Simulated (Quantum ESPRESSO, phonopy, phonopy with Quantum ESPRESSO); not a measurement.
# BeSe (F-43m): phonons against volume, part 2 of 3

Wanted: mode Grüneisen parameters of BeSe and a free-energy fit over volumes.

Experimental results on record:
- bulk modulus 92 GPa near room temperature (given in “High-Throughput Prediction of Finite-Temperature Properties using the Quasi-Harmonic Approximation”, 2016, arXiv:1603.06924)

Quantum ESPRESSO 7.5; DFT PBE, scalar-relativistic, plane waves, GBRV ultrasoft pseudopotentials.

So far. Step 13 (Ground state at this cell, V/V0 0.985): The run ends at a pressure of 1.20 GPa. Step 14 (Zone-centre response): The Born charges sum to zero within 0.0049 e; the rest is removed before use. Acoustic frequencies in this log differ from zero by the error of the sum rule, which ph.x does not impose.

The database entry behind the starting cell differs from later determinations by our own check (about 1.3 % short), so it need not match the best structure at ambient conditions.

## (16) Lattice dynamics at this volume, V/V0 0.985

This step: DFT PBE, scalar-relativistic, plane waves, GBRV ultrasoft pseudopotentials (phonopy with Quantum ESPRESSO 4.10.0 / 7.5).

The job ended after 60 s (8 threads of Arm Neoverse V2, shared host; 7.9 min of CPU time).

Phonopy, LO-TO term from ph.x's tensors. The phonon branches at the labelled points (cm⁻¹):

| point | branch 1 | branch 2 | branch 3 | branch 4 | branch 5 | branch 6 |
| --- | --- | --- | --- | --- | --- | --- |
| Γ | 0 | 0 | 0 | 503 | 503 | 569 |
| halfway | 95 | 95 | 159 | 481 | 481 | 587 |
| X | 140 | 140 | 220 | 455 | 455 | 606 |
| halfway | 137 | 152 | 216 | 458 | 464 | 595 |
| U | 129 | 173 | 206 | 467 | 489 | 567 |
| jump to K | 129 | 173 | 206 | 467 | 489 | 567 |
| halfway | 79 | 118 | 165 | 494 | 496 | 560 |
| Γ | 0 | 0 | 0 | 503 | 503 | 569 |
| halfway | 70 | 70 | 156 | 496 | 496 | 565 |
| L | 99 | 99 | 220 | 488 | 488 | 562 |
| halfway | 118 | 150 | 210 | 476 | 511 | 544 |
| W | 157 | 163 | 202 | 458 | 528 | 537 |
| halfway | 149 | 150 | 213 | 457 | 478 | 585 |
| X | 140 | 140 | 220 | 455 | 455 | 606 |

No mode is imaginary beyond numerical noise along the path. The highest zone-centre mode (no LO–TO term) moved by +2.2 % for a volume change of -1.5 %.

The time given is that of the 2 pw.x runs on displaced cells behind this step.

## (17) Self-consistent run, V/V0 1.03

This step: DFT PBE, scalar-relativistic, plane waves, GBRV ultrasoft pseudopotentials (Quantum ESPRESSO 7.5).

System of this step: BeSe. It takes space group F-43m (No. 216, cubic). The conventional cell has a = 5.232 Å, b = 5.232 Å, c = 5.232 Å, α = 90.00°, β = 90.00°, γ = 90.00°. Nearest to Be lie 4 Se at 2.27 Å. Nearest to Se lie 4 Be at 2.27 Å. Farther neighbours and most contacts between anions are not listed.

Input file scf.in:

```
&control
   calculation = 'scf'
   prefix = 'x'
   outdir = './tmp'
   pseudo_dir = './pseudo'
   tprnfor = .true.
   tstress = .true.
/
&system
   ibrav = 0
   nat = 2
   ntyp = 2
   ecutwfc = 45.0
   ecutrho = 270.0
   occupations = 'fixed'
   nbnd = 7
/
&electrons
   conv_thr = 1.0d-12
   mixing_beta = 0.7
   electron_maxstep = 100
/
ATOMIC_SPECIES
 Be      9.0122  Be.upf
 Se     78.9710  Se.upf
CELL_PARAMETERS angstrom
     0.000000000    2.615864473    2.615864473
     2.615864473    0.000000000    2.615864473
     2.615864473    2.615864473    0.000000000
ATOMIC_POSITIONS crystal
 Be     0.000000000   0.000000000   0.000000000
 Se     0.250000000   0.250000000   0.250000000
K_POINTS automatic
 8 8 8 0 0 0
```

On the command line:

```bash
> OMP_NUM_THREADS=1 mpirun -n 8 pw.x -nk 8 -in scf.in > scf.out
```

Run time: 2.3 s. Hardware: 8 MPI ranks.

The run ends at a pressure of -2.08 GPa.

## (18) Zone-centre response

Input file ph.in:

```
phonons
&inputph
   prefix = 'x'
   outdir = './tmp'
   fildyn = 'x.dyn'
   tr2_ph = 1.0d-18
   epsil = .true.
/
0.000000000 0.000000000 0.000000000
```

scf.in is that of step 17.

On the command line:

```bash
> OMP_NUM_THREADS=1 mpirun -n 8 ph.x -nk 8 -in ph.in > ph.out
```

Run time: 25 s. Hardware: 8 MPI ranks; 3.3 min of CPU time.

ε∞:

```
6.04 0.00 0.00
0.00 6.04 0.00
0.00 0.00 6.04
```

The Born charges sum to zero within 0.0040 e; the rest is removed before use. Acoustic frequencies in this log differ from zero by the error of the sum rule, which ph.x does not impose.

## (19) A displaced supercell

System of this step: BeSe. Symmetry: Cm, No. 8, monoclinic system. Conventional cell: a = 12.815 Å, b = 7.399 Å, c = 7.399 Å, α = 90.00°, β = 125.26°, γ = 90.00°. Nearest to Be lie 4 Se at 2.25 to 2.28 Å. Be has 4 Se at 2.27 Å nearest. Nearest to Be lie 4 Se at 2.27 Å. Be has 4 Se at 2.27 Å nearest. Farther neighbours and most contacts between anions are not listed.

Input file disp-00001.in:

```
&control
   calculation = 'scf'
   prefix = 'x'
   outdir = './tmp'
   pseudo_dir = './pseudo'
   tprnfor = .true.
   disk_io = 'none'
/
&system
   ibrav = 0
   nat = 16
   ntyp = 2
   ecutwfc = 45.0
   ecutrho = 270.0
   occupations = 'fixed'
   nbnd = 42
/
&electrons
   conv_thr = 1.0d-11
   mixing_beta = 0.7
   electron_maxstep = 100
/
ATOMIC_SPECIES
 Be      9.0122  Be.upf
 Se     78.9710  Se.upf
CELL_PARAMETERS angstrom
     0.000000000    5.231728945    5.231728945
     5.231728945    0.000000000    5.231728945
     5.231728945    5.231728945    0.000000000
ATOMIC_POSITIONS crystal
 Be     0.002703148   0.000000000   0.000000000
 Be     0.500000000   0.000000000   0.000000000
 Be     0.000000000   0.500000000   0.000000000
 Be     0.500000000   0.500000000   0.000000000
 Be     0.000000000   0.000000000   0.500000000
 Be     0.500000000   0.000000000   0.500000000
 Be     0.000000000   0.500000000   0.500000000
 Be     0.500000000   0.500000000   0.500000000
 Se     0.125000000   0.125000000   0.125000000
 Se     0.625000000   0.125000000   0.125000000
 Se     0.125000000   0.625000000   0.125000000
 Se     0.625000000   0.625000000   0.125000000
 Se     0.125000000   0.125000000   0.625000000
 Se     0.625000000   0.125000000   0.625000000
 Se     0.125000000   0.625000000   0.625000000
 Se     0.625000000   0.625000000   0.625000000
K_POINTS automatic
 3 3 3 0 0 0
```

On the command line:

```bash
> OMP_NUM_THREADS=1 mpirun -n 4 pw.x -nk 4 -in disp-00001.in > disp-00001.out
```

Run time: 64 s. Hardware: 4 MPI ranks; 4.3 min of CPU time.

## (20) Lattice dynamics at this volume, V/V0 1.03

This step: DFT PBE, scalar-relativistic, plane waves, GBRV ultrasoft pseudopotentials (phonopy with Quantum ESPRESSO 4.10.0 / 7.5).

Elapsed: 65 s, on 8 threads.

No mode is imaginary beyond numerical noise along the path. The highest zone-centre mode (no LO–TO term) moved by -4.2 % for a volume change of +3.0 %.

The time given is that of the 2 pw.x runs on displaced cells behind this step.

## (21) Self-consistent run, V/V0 0.97

This step: DFT PBE, scalar-relativistic, plane waves, GBRV ultrasoft pseudopotentials (Quantum ESPRESSO 7.5).

System of this step: BeSe. It takes space group F-43m (No. 216, cubic). The conventional cell has a = 5.128 Å, b = 5.128 Å, c = 5.128 Å, α = 90.00°, β = 90.00°, γ = 90.00°. Nearest to Be lie 4 Se at 2.22 Å. Nearest to Se lie 4 Be at 2.22 Å. Farther neighbours and most contacts between anions are not listed.

scf.in, as its differences from that of step 18:

```diff
@@ -26,5 +26,5 @@
 CELL_PARAMETERS angstrom
-     0.000000000    2.615864473    2.615864473
-     2.615864473    0.000000000    2.615864473
-     2.615864473    2.615864473    0.000000000
+     0.000000000    2.564051493    2.564051493
+     2.564051493    0.000000000    2.564051493
+     2.564051493    2.564051493    0.000000000
 ATOMIC_POSITIONS crystal
```

On the command line:

```bash
> OMP_NUM_THREADS=1 mpirun -n 8 pw.x -nk 8 -in scf.in > scf.out
```

Wall time 2.1 s (8 MPI ranks); 16 s of CPU time.

The run ends at a pressure of 2.47 GPa.

## (22) Zone-centre response

ph.in is that of step 18.

scf.in is that of step 21.

On the command line:

```bash
> OMP_NUM_THREADS=1 mpirun -n 8 ph.x -nk 8 -in ph.in > ph.out
```

Run time: 24 s. Hardware: 8 MPI ranks; 3.2 min of CPU time.

The Born charges sum to zero within 0.0062 e; the rest is removed before use. Acoustic frequencies in this log differ from zero by the error of the sum rule, which ph.x does not impose.

## (23) Forces on a displaced cell

System of this step: BeSe. Symmetry: Cm, No. 8, monoclinic system. Conventional cell: a = 12.561 Å, b = 7.252 Å, c = 7.252 Å, α = 90.00°, β = 125.26°, γ = 90.00°. Nearest to Be lie 4 Se at 2.20 to 2.24 Å. Be has 4 Se at 2.22 Å nearest. Nearest to Be lie 4 Se at 2.22 Å. Nearest to Be lie 4 Se at 2.22 Å. Farther neighbours and most contacts between anions are not listed.

disp-00001.in, as its differences from that of step 19:

```diff
@@ -26,7 +26,7 @@
 CELL_PARAMETERS angstrom
-     0.000000000    5.231728945    5.231728945
-     5.231728945    0.000000000    5.231728945
-     5.231728945    5.231728945    0.000000000
+     0.000000000    5.128102986    5.128102986
+     5.128102986    0.000000000    5.128102986
+     5.128102986    5.128102986    0.000000000
 ATOMIC_POSITIONS crystal
- Be     0.002703148   0.000000000   0.000000000
+ Be     0.002757771   0.000000000   0.000000000
  Be     0.500000000   0.000000000   0.000000000
```

On the command line:

```bash
> OMP_NUM_THREADS=1 mpirun -n 4 pw.x -nk 4 -in disp-00001.in > disp-00001.out
```

It took 55 s on 4 MPI ranks.

## (24) Lattice dynamics at this volume, V/V0 0.97

This step: DFT PBE, scalar-relativistic, plane waves, GBRV ultrasoft pseudopotentials (phonopy with Quantum ESPRESSO 4.10.0 / 7.5).

The job ended after 61 s (8 threads).

No mode is imaginary beyond numerical noise along the path. The highest zone-centre mode (no LO–TO term) moved by +4.4 % for a volume change of -3.0 %.

The time given is that of the 2 pw.x runs on displaced cells behind this step.

## (25) Self-consistent run, V/V0 1.045

This step: DFT PBE, scalar-relativistic, plane waves, GBRV ultrasoft pseudopotentials (Quantum ESPRESSO 7.5).

System of this step: BeSe. The structure is cubic, space group F-43m (No. 216). Conventional cell: a = 5.257 Å, b = 5.257 Å, c = 5.257 Å, α = 90.00°, β = 90.00°, γ = 90.00°. Nearest to Be lie 4 Se at 2.28 Å. Nearest to Se lie 4 Be at 2.28 Å. Farther neighbours and most contacts between anions are not listed.

scf.in, as its differences from that of step 22:

```diff
@@ -26,5 +26,5 @@
 CELL_PARAMETERS angstrom
-     0.000000000    2.564051493    2.564051493
-     2.564051493    0.000000000    2.564051493
-     2.564051493    2.564051493    0.000000000
+     0.000000000    2.628501695    2.628501695
+     2.628501695    0.000000000    2.628501695
+     2.628501695    2.628501695    0.000000000
 ATOMIC_POSITIONS crystal
```

On the command line:

```bash
> OMP_NUM_THREADS=1 mpirun -n 8 pw.x -nk 8 -in scf.in > scf.out
```

It took 2.2 s on 8 MPI ranks; 16 s of CPU time.

The run ends at a pressure of -3.02 GPa.

## (26) Zone-centre response

ph.in is that of step 22.

scf.in is that of step 25.

On the command line:

```bash
> OMP_NUM_THREADS=1 mpirun -n 8 ph.x -nk 8 -in ph.in > ph.out
```

It took 25 s on 8 MPI ranks.

ε∞:

```
6.02 0.00 0.00
0.00 6.02 0.00
0.00 0.00 6.02
```

The Born charges sum to zero within 0.0037 e; the rest is removed before use. Acoustic frequencies in this log differ from zero by the error of the sum rule, which ph.x does not impose.

## (27) Forces on a displaced cell

System of this step: BeSe. It takes space group Cm (No. 8, monoclinic). Conventional cell: a = 12.877 Å, b = 7.435 Å, c = 7.435 Å, α = 90.00°, β = 125.26°, γ = 90.00°. Nearest to Be lie 4 Se at 2.26 to 2.29 Å. Be has 4 Se at 2.28 Å nearest. Nearest to Be lie 4 Se at 2.28 Å. Nearest to Be lie 4 Se at 2.28 Å. Farther neighbours and most contacts between anions are not listed.

disp-00001.in, as its differences from that of step 23:

```diff
@@ -26,7 +26,7 @@
 CELL_PARAMETERS angstrom
-     0.000000000    5.128102986    5.128102986
-     5.128102986    0.000000000    5.128102986
-     5.128102986    5.128102986    0.000000000
+     0.000000000    5.257003391    5.257003391
+     5.257003391    0.000000000    5.257003391
+     5.257003391    5.257003391    0.000000000
 ATOMIC_POSITIONS crystal
- Be     0.002757771   0.000000000   0.000000000
+ Be     0.002690152   0.000000000   0.000000000
  Be     0.500000000   0.000000000   0.000000000
```

On the command line:

```bash
> OMP_NUM_THREADS=1 mpirun -n 4 pw.x -nk 4 -in disp-00001.in > disp-00001.out
```

Wall time 65 s (4 MPI ranks).

## (28) Phonons, V/V0 1.045

This step: DFT PBE, scalar-relativistic, plane waves, GBRV ultrasoft pseudopotentials (phonopy with Quantum ESPRESSO 4.10.0 / 7.5).

Run time: 65 s. Hardware: 8 threads.

No mode is imaginary beyond numerical noise along the path. The highest zone-centre mode (no LO–TO term) moved by -6.2 % for a volume change of +4.5 %.

The time given is that of the 2 pw.x runs on displaced cells behind this step.

## (29) Ground state at this cell, V/V0 1.06

This step: DFT PBE, scalar-relativistic, plane waves, GBRV ultrasoft pseudopotentials (Quantum ESPRESSO 7.5).

System of this step: BeSe. It takes space group F-43m (No. 216, cubic). The conventional cell has a = 5.282 Å, b = 5.282 Å, c = 5.282 Å, α = 90.00°, β = 90.00°, γ = 90.00°. Nearest to Be lie 4 Se at 2.29 Å. Se has 4 Be at 2.29 Å nearest. Farther neighbours and most contacts between anions are not listed.

scf.in, as its differences from that of step 26:

```diff
@@ -26,5 +26,5 @@
 CELL_PARAMETERS angstrom
-     0.000000000    2.628501695    2.628501695
-     2.628501695    0.000000000    2.628501695
-     2.628501695    2.628501695    0.000000000
+     0.000000000    2.641018559    2.641018559
+     2.641018559    0.000000000    2.641018559
+     2.641018559    2.641018559    0.000000000
 ATOMIC_POSITIONS crystal
```

On the command line:

```bash
> OMP_NUM_THREADS=1 mpirun -n 8 pw.x -nk 8 -in scf.in > scf.out
```

Run time: 2.1 s. Hardware: 8 MPI ranks.

The run ends at a pressure of -3.89 GPa.

## (30) Zone-centre response

ph.in is that of step 26.

scf.in is that of step 29.

On the command line:

```bash
> OMP_NUM_THREADS=1 mpirun -n 8 ph.x -nk 8 -in ph.in > ph.out
```

Run time: 22 s. Hardware: 8 MPI ranks.

The Born charges sum to zero within 0.0037 e; the rest is removed before use. Acoustic frequencies in this log differ from zero by the error of the sum rule, which ph.x does not impose.

## (31) A displaced supercell

System of this step: BeSe. Symmetry: Cm, No. 8, monoclinic system. Conventional cell: a = 12.938 Å, b = 7.470 Å, c = 7.470 Å, α = 90.00°, β = 125.26°, γ = 90.00°. Nearest to Be lie 4 Se at 2.27 to 2.30 Å. Be has 4 Se at 2.29 Å nearest. Nearest to Be lie 4 Se at 2.29 Å. Nearest to Be lie 4 Se at 2.29 Å. Farther neighbours and most contacts between anions are not listed.

disp-00001.in, as its differences from that of step 27:

```diff
@@ -26,7 +26,7 @@
 CELL_PARAMETERS angstrom
-     0.000000000    5.257003391    5.257003391
-     5.257003391    0.000000000    5.257003391
-     5.257003391    5.257003391    0.000000000
+     0.000000000    5.282037118    5.282037118
+     5.282037118    0.000000000    5.282037118
+     5.282037118    5.282037118    0.000000000
 ATOMIC_POSITIONS crystal
- Be     0.002690152   0.000000000   0.000000000
+ Be     0.002677402   0.000000000   0.000000000
  Be     0.500000000   0.000000000   0.000000000
```

On the command line:

```bash
> OMP_NUM_THREADS=1 mpirun -n 4 pw.x -nk 4 -in disp-00001.in > disp-00001.out
```

Run time: 59 s. Hardware: 4 MPI ranks.

## (32) Lattice dynamics at this volume, V/V0 1.06

This step: DFT PBE, scalar-relativistic, plane waves, GBRV ultrasoft pseudopotentials (phonopy with Quantum ESPRESSO 4.10.0 / 7.5).

Elapsed: 61 s, on 8 threads.

No mode is imaginary beyond numerical noise along the path. The highest zone-centre mode (no LO–TO term) moved by -8.1 % for a volume change of +6.0 %.

The time given is that of the 2 pw.x runs on displaced cells behind this step.

## (33) Mode Grüneisen parameters

This step: DFT PBE, scalar-relativistic, plane waves, GBRV ultrasoft pseudopotentials (phonopy 4.10.0).

This step gave:

```yaml
share_of_modes_with_a_negative_grueneisen_parameter: 0.17
```

Mean Grüneisen, by row:

| T (K) | heat-capacity-weighted mean | root mean square |
| --- | --- | --- |
| 50 | 0.159 | 0.442 |
| 100 | 0.367 | 0.659 |
| 200 | 0.686 | 0.963 |
| 300 | 0.806 | 1.056 |
| 500 | 0.875 | 1.106 |
| 800 | 0.9 | 1.123 |

Mean mode Grueneisen parameter against wavenumber:

| wavenumber (cm⁻¹) | mean mode Grueneisen parameter |
| --- | --- |
| 10 | - |
| 30 | -0.132 |
| 70 | -0.0436 |
| 90 | -0.0272 |
| 129 | 0.0948 |
| 149 | 0.302 |
| 169 | 0.526 |
| 209 | 1.04 |
| 229 | - |
| 249 | - |
| 288 | - |
| 308 | - |
| 348 | - |
| 368 | - |
| 388 | - |
| 428 | - |
| 448 | 1.83 |
| 468 | 1.67 |
| 507 | 1.4 |
| 527 | 1.28 |
| 567 | 1.06 |
| 587 | 1.02 |

(Part 2 of 3 ends here.)

[Logs are printed without paths, hosts, clocks, repeated set-up lines and the standing remarks that a program may print on its own settings, such as how far it seeks lower states.]

[Hosts, paths, dates, database ids (printed as entryN), source tags and the programs' standing remarks are cut or masked in the printed files.]

[A step with changed settings may run another functional than the one named; its input shows which.]

[Of the runs on displaced cells, only some may be shown.]
